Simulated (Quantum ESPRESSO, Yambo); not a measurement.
# Excitons of AlP (F-43m): kernels and approximations, part 4 of 4

Wanted: excitons and ε₂ of AlP (F-43m), with cost.

Quantum ESPRESSO 7.5 and Yambo 5.3.0; PBE and many-body steps on it, plane waves. Known limits of the many-body steps: not at the basis limit; coarse k mesh; bindings not settled in the k mesh.

So far. Step 16 (Triplet (no exchange term)): The lowest triplet lies at 3.956 eV; without spin-orbit coupling triplets are dark, so no spectrum is read. Step 17 (Empty states on the mesh, 10×10×10 mesh, 13 bands): On this mesh the gap is 1.587 eV.

## Step 18: Conversion and set-up

This step: Yambo 5.3.0; conversion and set-up on PBE, plane waves, norm-conserving pseudopotentials.

Run with:

```sh
> (cd o/x.save; p2y > p2y.log; mv SAVE ../..); yambo > setup.log
```

Log:

```text
 Yambo, version 5.3.0

 [02] CORE Variables Setup
 =========================

  [02.01] Unit cells
  ==================

  Cell kind             :  FCC
  Atoms in the cell     :  Al  P
  number of Al atoms    :  1
  number of P  atoms    :  1

  List of atomic masses
  Mass of Al    :  26.98200
  Mass of P     :  30.97400

  List of atomic coordinates    : [cc]
  Al1       :  0.000000  0.000000  0.000000  order 1
  P1       :  7.756807  7.756807  7.756807  order 2

  Alat factors          :  5.171205  5.171205  5.171205 [a.u.]
  Direct lattice volume :  276.5701 [a.u.]
[...]
Q [ 1]         [rlu]:  0.000000  0.000000  0.000000
 Q [ 2]         [rlu]:  0.13561E-16  0.13561E-16  0.10000
 Q [ 3]         [rlu]: -0.55466E-17 -0.55466E-17  0.20000
[...]
Q [ 8]         [rlu]:  0.41656E-17  0.10000      0.20000
 Q [ 9]         [rlu]: -0.55466E-17  0.10000      0.30000
 Q [10]         [rlu]:  0.59871E-17  0.10000      0.40000
     [... 35 further rows ...]
 Q [46]         [rlu]:  0.200000  0.400000 -0.300000
 Q [47]         [rlu]:  0.200000 -0.500000 -0.300000

  [03.01] X indexes
  =================

   [03.01.01] Sigma indexes
   ========================

 [06] Game Over & Game summary
```

Hardware: 1 MPI rank of AMD EPYC 7B13 (Zen 3), shared host.

## Step 19: k mesh (10×10×10)

This step: Bethe-Salpeter equation on PBE with a scissors shift, plane waves, norm-conserving pseudopotentials.

The input, bse12.in:

```
optics
bss
bse
em1s
dipoles
rim_cut
RandQpts= 1000000
RandGvec= 1 RL
Chimod= "HARTREE"
BSKmod= "SEX"
BSEmod= "resonant"
BSSmod= "d"
BSENGexx= 20 Ry
BSENGBlk= 4 Ry
% BSEQptR
 1 | 1 |
%
% BSEBands
 3 | 6 |
%
% BEnRange
 0 | 6 | eV
%
% BDmRange
 0.1 | 0.1 | eV
%
BEnSteps= 121
% BLongDir
 1 | 0 | 0 |
%
% BndsRnXs
 1 | 13 |
%
NGsBlkXs= 4 Ry
% LongDrXs
 1 | 1 | 1 |
%
% KfnQP_E
 0.912 | 1.0 | 1.0 |
%
WRbsWF
FFTGvecs= 30 Ry
```

Run with:

```sh
> OMP_NUM_THREADS=1 mpirun -n 8 yambo -F bse12.in -J bse12 -C bse12 > bse12.log
```

Log:

```text
 Yambo, version 5.3.0

 [02] CORE Variables Setup
 =========================

  [... cell, symmetries and grids as in the set-up ...]

  [02.05] Energies & Occupations
  ==============================

  [X] === General ===
  [X] Electronic Temperature                        :  0.000000  0.000000 [eV K]
  [X] Bosonic    Temperature                        :  0.000000  0.000000 [eV K]
  [X] Finite Temperature mode                       : no
  [X] El. density                                   :  0.19520E+24 [cm-3]
[...]
==========================================================

   [BSE] Exchange components :   459
   [BSE] Correlation components :    51   331

    [08.01.05.01] Screened interaction header I/O
    =============================================

    [08.01.05.02] Main kernel loop
    ==============================

    [08.01.05.03] Wave-Function Phases
    ==================================

    [BSE] WF phases found       :  80.75133 [o/o]

   [08.01.06] BSE solver(s) @q1
   ============================

   [SLK-Digonalization]  Pools        :  2
   [SLK-Digonalization]  BLACS grid   :  2  2

   [08.01.07] Diago Solver @q1
   ===========================

 [11] Game Over & Game summary
```

Numbers from this step:

```
transitions in the window                                      : 4000
direct gap of the transition levels                            : 4.135 eV
lowest state                                                   : 3.995 eV
first strong exciton (over a fiftieth of the strongest listed) : 3.995 eV
binding of the lowest state below the direct gap               : 0.1403 eV
Coulomb term of one mesh cell                                  : 0.1570 eV
```

The binding is 0.89 times the screened Coulomb term of one mesh cell (0.16 eV), so it is not shown settled.

The lowest state lies at 3.995 eV, 0.140 eV under the direct gap.

The window of bands is narrower than in the first exciton run, so this row is not like for like with it.

The program warns that the window of bands cuts a degenerate level, which breaks the symmetry of states and spectrum.

## Step 20: Triplet (no exchange term)

bse13.in, as its differences from bse12.in of step 19:

```diff
@@ -12,3 +12,3 @@
 BSSmod= "d"
-BSENGexx= 20 Ry
+BSENGexx= 1 RL
 BSENGBlk= 4 Ry
```

Run with:

```sh
> OMP_NUM_THREADS=1 mpirun -n 8 yambo -F bse13.in -J bse13,bse12_W -C bse13 > bse13.log
```

Log:

```text
 Yambo, version 5.3.0

 [02] CORE Variables Setup
 =========================

  [... cell, symmetries and grids as in the set-up ...]

  [02.05] Energies & Occupations
  ==============================

  [X] === General ===
  [X] Electronic Temperature                        :  0.000000  0.000000 [eV K]
  [X] Bosonic    Temperature                        :  0.000000  0.000000 [eV K]
  [X] Finite Temperature mode                       : no
  [X] El. density                                   :  0.19520E+24 [cm-3]
[...]
=========================================

  [WARNING] [r,Vnl^pseudo] included in position and velocity dipoles.

  [WARNING] In case H contains other non local terms, these are neglected

 [07] Static Dielectric Matrix
 =============================

    [08.01.05.02] Main kernel loop
    ==============================

    [08.01.05.03] Wave-Function Phases
    ==================================

    [BSE] WF phases found       :  80.75133 [o/o]

   [08.01.06] BSE solver(s) @q1
   ============================

   [SLK-Digonalization]  Pools        :  2
   [SLK-Digonalization]  BLACS grid   :  2  2

   [08.01.07] Diago Solver @q1
   ===========================

 [11] Game Over & Game summary
```

The lowest triplet lies at 3.991 eV; without spin-orbit coupling triplets are dark, so no spectrum is read.

The program warns that the window of bands cuts a degenerate level, which breaks the symmetry of states and spectrum.

## Step 21: Empty states on the mesh, 12×12×12 mesh, 13 bands

This step: Quantum ESPRESSO 7.5; DFT, PBE, plane waves, norm-conserving pseudopotentials.

The input, pw.in:

```
&control
  calculation = 'nscf'
  prefix = 'x'
  outdir = 'o'
  pseudo_dir = 'pseudo'
/
&system
  ibrav = 0
  nat = 2
  ntyp = 2
  ecutwfc = 36.0
  nbnd = 13
  force_symmorphic = .true.
/
&electrons
  conv_thr = 1e-9
  electron_maxstep = 80
  diago_full_acc = .true.
  diago_thr_init = 5e-6
/
ATOMIC_SPECIES
  Al 26.982 Al.upf
  P 30.974 P.upf
CELL_PARAMETERS angstrom
  -0.0000000000 2.7364837130 2.7364837130
  2.7364837130 -0.0000000000 2.7364837130
  2.7364837130 2.7364837130 -0.0000000000
ATOMIC_POSITIONS crystal
  Al 0.0000000000 0.0000000000 0.0000000000
  P 0.7500000000 0.7500000000 0.7500000000
K_POINTS automatic
  12 12 12 0 0 0
```

Run with:

```sh
> OMP_NUM_THREADS=1 mpirun -n 8 pw.x -nk 4 -in pw.in > pw.out
```

Log:

```text
[banner, memory and clock lines left out]
Program PWSCF v.7.5 starts

     Atomic positions and unit cell read from directory:
     o/x.save/

     Message from routine setup:
     using ibrav=0 with symmetry is DISCOURAGED, use correct ibrav instead

     bravais-lattice index     =            0
     lattice parameter (alat)  =       7.3132  a.u.
     unit-cell volume          =     276.5701 (a.u.)^3
     number of atoms/cell      =            2
     number of atomic types    =            2
     number of electrons       =         8.00
[...]
13.7753  13.7753  15.2140  17.2057  17.2057

          k = 0.0589 0.0589-0.0589 (   980 PWs)   bands (ev):

    -6.4236   4.3366   4.8988   4.8988   8.5443   9.6538   9.6538   9.6583
    13.5061  13.5061  15.5731  16.8870  17.7633

          k = 0.1179 0.1179-0.1179 (   989 PWs)   bands (ev):

    -6.1996   3.1005   4.7276   4.7276   8.5508   9.9475   9.9475  10.5828
    13.1444  13.1444  15.7977  17.0830  19.0511

          k = 0.1768 0.1768-0.1768 (   989 PWs)   bands (ev):

     [... further k-points ...]

     highest occupied, lowest unoccupied level (ev):     4.9687    6.5562

     XML data file, pseudopotentials, collected wavefunctions
```

Run time: 1.9 s. Hardware: 8 MPI ranks; peak memory 0.05 GiB; 13 s of CPU time.

This step gave:

- gap: 1.587 eV
- k of the valence top: 0, 0, 0
- k of the conduction bottom: 0, -0.5, -0.5
- least direct gap: 3.223 eV
- k points computed: 72
- lowest point of the top converged band, above the valence top: 12.24 eV

On this mesh the gap is 1.587 eV.

## Step 22: Conversion and set-up

This step: Yambo 5.3.0; conversion and set-up on PBE, plane waves, norm-conserving pseudopotentials.

Run with:

```sh
> (cd o/x.save; p2y > p2y.log; mv SAVE ../..); yambo > setup.log
```

Log:

```text
 Yambo, version 5.3.0

 [02] CORE Variables Setup
 =========================

  [02.01] Unit cells
  ==================

  Cell kind             :  FCC
  Atoms in the cell     :  Al  P
  number of Al atoms    :  1
  number of P  atoms    :  1

  List of atomic masses
  Mass of Al    :  26.98200
  Mass of P     :  30.97400

  List of atomic coordinates    : [cc]
  Al1       :  0.000000  0.000000  0.000000  order 1
  P1       :  7.756807  7.756807  7.756807  order 2

  Alat factors          :  5.171205  5.171205  5.171205 [a.u.]
  Direct lattice volume :  276.5701 [a.u.]
[...]
Q [ 2]         [rlu]:  0.85066E-17  0.85066E-17  0.83333E-01
 Q [ 3]         [rlu]:  0.25979E-16  0.25979E-16  0.16667
[...]
Q [ 8]         [rlu]:  0.50105E-17  0.83333E-01  0.83333E-01
 Q [ 9]         [rlu]: -0.41432E-17  0.83333E-01  0.16667
 Q [10]         [rlu]:  0.31354E-17  0.83333E-01  0.25000
     [... 38 further rows ...]
 Q [49]         [rlu]:  0.083333  0.250000  0.333333
 Q [50]         [rlu]:  0.083333  0.250000  0.416667

 Remaining 22 points informations can be written running with -fatlog

  [03.01] X indexes
  =================

   [03.01.01] Sigma indexes
   ========================

 [06] Game Over & Game summary
```

## Step 23: k mesh (12×12×12)

This step: Bethe-Salpeter equation on PBE with a scissors shift, plane waves, norm-conserving pseudopotentials.

bse15.in, as its differences from bse13.in of step 20:

```diff
@@ -12,3 +12,3 @@
 BSSmod= "d"
-BSENGexx= 1 RL
+BSENGexx= 20 Ry
 BSENGBlk= 4 Ry
```

Run with:

```sh
> OMP_NUM_THREADS=1 mpirun -n 8 yambo -F bse15.in -J bse15 -C bse15 > bse15.log
```

Log:

```text
 Yambo, version 5.3.0

 [02] CORE Variables Setup
 =========================

  [... cell, symmetries and grids as in the set-up ...]

  [02.05] Energies & Occupations
  ==============================

  [X] === General ===
  [X] Electronic Temperature                        :  0.000000  0.000000 [eV K]
  [X] Bosonic    Temperature                        :  0.000000  0.000000 [eV K]
  [X] Finite Temperature mode                       : no
  [X] El. density                                   :  0.19520E+24 [cm-3]
[...]
==========================================================

   [BSE] Exchange components :   459
   [BSE] Correlation components :    51   331

    [08.01.05.01] Screened interaction header I/O
    =============================================

    [08.01.05.02] Main kernel loop
    ==============================

    [08.01.05.03] Wave-Function Phases
    ==================================

    [BSE] WF phases found       :  84.04948 [o/o]

   [08.01.06] BSE solver(s) @q1
   ============================

   [SLK-Digonalization]  Pools        :  2
   [SLK-Digonalization]  BLACS grid   :  2  2

   [08.01.07] Diago Solver @q1
   ===========================

 [11] Game Over & Game summary
```

Numbers from this step:

```
transitions in the window                                      : 6912
direct gap of the transition levels                            : 4.135 eV
lowest state                                                   : 4.017 eV
first strong exciton (over a fiftieth of the strongest listed) : 4.017 eV
binding of the lowest state below the direct gap               : 0.1178 eV
Coulomb term of one mesh cell                                  : 0.1315 eV
```

The binding is 0.90 times the screened Coulomb term of one mesh cell (0.13 eV), so it is not shown settled.

The lowest state lies at 4.017 eV, 0.118 eV under the direct gap.

The window of bands is narrower than in the first exciton run, so this row is not like for like with it.

The program warns that the window of bands cuts a degenerate level, which breaks the symmetry of states and spectrum.

## Step 24: Triplet (no exchange term)

bse16.in, as its differences from bse15.in of step 23:

```diff
@@ -12,3 +12,3 @@
 BSSmod= "d"
-BSENGexx= 20 Ry
+BSENGexx= 1 RL
 BSENGBlk= 4 Ry
```

Run with:

```sh
> OMP_NUM_THREADS=1 mpirun -n 8 yambo -F bse16.in -J bse16,bse15_W -C bse16 > bse16.log
```

Log:

```text
 Yambo, version 5.3.0

 [02] CORE Variables Setup
 =========================

  [... cell, symmetries and grids as in the set-up ...]

  [02.05] Energies & Occupations
  ==============================

  [X] === General ===
  [X] Electronic Temperature                        :  0.000000  0.000000 [eV K]
  [X] Bosonic    Temperature                        :  0.000000  0.000000 [eV K]
  [X] Finite Temperature mode                       : no
  [X] El. density                                   :  0.19520E+24 [cm-3]
[...]
=========================================

  [WARNING] [r,Vnl^pseudo] included in position and velocity dipoles.

  [WARNING] In case H contains other non local terms, these are neglected

 [07] Static Dielectric Matrix
 =============================

    [08.01.05.02] Main kernel loop
    ==============================

    [08.01.05.03] Wave-Function Phases
    ==================================

    [BSE] WF phases found       :  84.04948 [o/o]

   [08.01.06] BSE solver(s) @q1
   ============================

   [SLK-Digonalization]  Pools        :  2
   [SLK-Digonalization]  BLACS grid   :  2  2

   [08.01.07] Diago Solver @q1
   ===========================

 [11] Game Over & Game summary
```

The lowest triplet lies at 4.015 eV; without spin-orbit coupling triplets are dark, so no spectrum is read.

The program warns that the window of bands cuts a degenerate level, which breaks the symmetry of states and spectrum.

## Step 25: Spectrum in a wider window

The input, bse17.in:

```
optics
bss
bse
em1s
dipoles
rim_cut
RandQpts= 1000000
RandGvec= 1 RL
Chimod= "HARTREE"
BSKmod= "SEX"
BSEmod= "resonant"
BSSmod= "h"
BSENGexx= 20 Ry
BSENGBlk= 4 Ry
% BSEQptR
 1 | 1 |
%
% BSEBands
 2 | 8 |
%
% BEnRange
 0 | 9 | eV
%
% BDmRange
 0.1 | 0.1 | eV
%
BEnSteps= 181
% BLongDir
 1 | 0 | 0 |
%
% BndsRnXs
 1 | 13 |
%
NGsBlkXs= 4 Ry
% LongDrXs
 1 | 1 | 1 |
%
% KfnQP_E
 0.912 | 1.0 | 1.0 |
%
BSHayTrs= -0.02
FFTGvecs= 30 Ry
```

Run with:

```sh
> OMP_NUM_THREADS=1 mpirun -n 8 yambo -F bse17.in -J bse17,bse15_W -C bse17 > bse17.log
```

Log:

```text
 Yambo, version 5.3.0

 [02] CORE Variables Setup
 =========================

  [... cell, symmetries and grids as in the set-up ...]

  [02.05] Energies & Occupations
  ==============================

  [X] === General ===
  [X] Electronic Temperature                        :  0.000000  0.000000 [eV K]
  [X] Bosonic    Temperature                        :  0.000000  0.000000 [eV K]
  [X] Finite Temperature mode                       : no
  [X] El. density                                   :  0.19520E+24 [cm-3]
[...]
============================

   [08.01.07] Haydock Solver in the optics basis @q1 using the hermitian scheme
   ============================================================================

   Accuracy (requested)      : -0.020000 [o/o]

   [WARNING] [EPS_extend] Possible inaccuracy in the EPS prolungation

   [WARNING] [EPS_extend] Possible inaccuracy in the EPS prolungation

   [WARNING] [EPS_extend] Possible inaccuracy in the EPS prolungation

[...]
[WARNING] [EPS_extend] Possible inaccuracy in the EPS prolungation

   [WARNING] [EPS_extend] Possible inaccuracy in the EPS prolungation
   Iterations                :  102

 [11] Game Over & Game summary
```

Numbers from this step:

| Item | Value |
| --- | --- |
| transitions in the window | 20736 |
| direct gap of the transition levels | 4.135 eV |

## Step 26: The runs together

```
                       run      mesh  transitions  broadening (eV)  direct gap (eV)  lowest state (eV)  binding (eV)  mesh cell's term (eV)  tallest peak (eV)  height
                  excitons     4×4×4          768              0.1            4.135              3.860         0.275                  0.277               4.15    71.6
triplet (no exchange term)     4×4×4          768              0.1            4.135              3.797         0.338                  0.277                  -       -
            k mesh (6×6×6)     6×6×6         2592              0.1            4.135              3.917         0.218                  0.238               4.20    50.5
triplet (no exchange term)     6×6×6         2592              0.1            4.135              3.900         0.235                  0.238                  -       -
            k mesh (8×8×8)     8×8×8         3072              0.1            4.135              3.962         0.173                  0.192               4.90    36.7
triplet (no exchange term)     8×8×8         3072              0.1            4.135              3.956         0.179                  0.192                  -       -
         k mesh (10×10×10)  10×10×10         4000              0.1            4.135              3.995         0.140                  0.157               4.80    39.3
triplet (no exchange term)  10×10×10         4000              0.1            4.135              3.991         0.144                  0.157                  -       -
         k mesh (12×12×12)  12×12×12         6912              0.1            4.135              4.017         0.118                  0.132               4.65    36.8
triplet (no exchange term)  12×12×12         6912              0.1            4.135              4.015         0.120                  0.132                  -       -
spectrum in a wider window  12×12×12        20736              0.1            4.135                  -             -                      -               4.65    39.0
```

## Step 27: Summary of results

```
excitons                   : lowest state 3.860 eV (not settled in the k mesh)
triplet (no exchange term) : lowest state 3.797 eV (not settled in the k mesh)
k mesh (6×6×6)             : lowest state 3.917 eV (not settled in the k mesh)
triplet (no exchange term) : lowest state 3.900 eV (not settled in the k mesh)
k mesh (8×8×8)             : lowest state 3.962 eV (not settled in the k mesh)
triplet (no exchange term) : lowest state 3.956 eV (not settled in the k mesh)
k mesh (10×10×10)          : lowest state 3.995 eV (not settled in the k mesh)
triplet (no exchange term) : lowest state 3.991 eV (not settled in the k mesh)
k mesh (12×12×12)          : lowest state 4.017 eV (not settled in the k mesh)
triplet (no exchange term) : lowest state 4.015 eV (not settled in the k mesh)
```

On the 4×4×4 mesh the lowest exciton lies at 3.860 eV, 0.275 eV below the direct gap; one cell of the mesh carries a screened Coulomb term of 0.28 eV, so this binding is not shown settled. Between the two densest meshes the binding falls by 0.88 of the fall in the mesh cell's term (the screened Coulomb energy of a charge repeated on the supercell that the mesh stands for). The binding is still 0.9 times that term, so the mesh does not resolve the exciton and no limit can be drawn. Triplet (no exchange term), against «excitons (4×4×4)»: the lowest state moves by −0.062 eV (keys changed: BSENGexx). Triplets are dark. k mesh (6×6×6), against «excitons (4×4×4)»: the lowest state moves by +0.058 eV. Triplet (no exchange term), against «k mesh (6×6×6)»: the lowest state moves by −0.017 eV (keys changed: BSENGexx). Triplets are dark. k mesh (8×8×8), against «k mesh (6×6×6)»: the lowest state moves by +0.045 eV (keys changed: BSEBands, the mesh and the band window). Triplet (no exchange term), against «k mesh (8×8×8)»: the lowest state moves by −0.007 eV (keys changed: BSENGexx). Triplets are dark. k mesh (10×10×10), against «k mesh (8×8×8)»: the lowest state moves by +0.032 eV (keys changed: BSEBands, the mesh and the band window). Triplet (no exchange term), against «k mesh (10×10×10)»: the lowest state stays within 0.01 eV (keys changed: BSENGexx). Triplets are dark. k mesh (12×12×12), against «k mesh (10×10×10)»: the lowest state moves by +0.022 eV. Triplet (no exchange term), against «k mesh (12×12×12)»: the lowest state stays within 0.01 eV (keys changed: BSENGexx). Triplets are dark. A rigid shift treats all transitions alike. In the G0W0 table the openings from the upper filled bands to the empty bands at the same k run from +0.90 to +1.04 eV (median +0.95), where the shift is +0.91 eV, so peaks stand off by such differences. Lines within a few meV of each other can be one level split by numerical noise, or distinct levels. Screening is static and electronic alone, and only transitions inside the band window count. The 4×4×4 mesh is coarse for this cell, which bears on the long-range parts of exchange and screening.

[Paths, hosts, dates, memory and timing lines, banners, echoed tables and standing remarks are left out of the program output.]

[Logs are printed without paths, hosts, clocks, repeated set-up lines and the standing remarks that a program may print on its own settings, such as how far it seeks lower states.]

[Runs of the session that timed out or met a known fault of the program may be left out.]

[Hosts, paths, dates, database ids (printed as entryN), source tags and the programs' standing remarks are cut or masked in the printed files.]
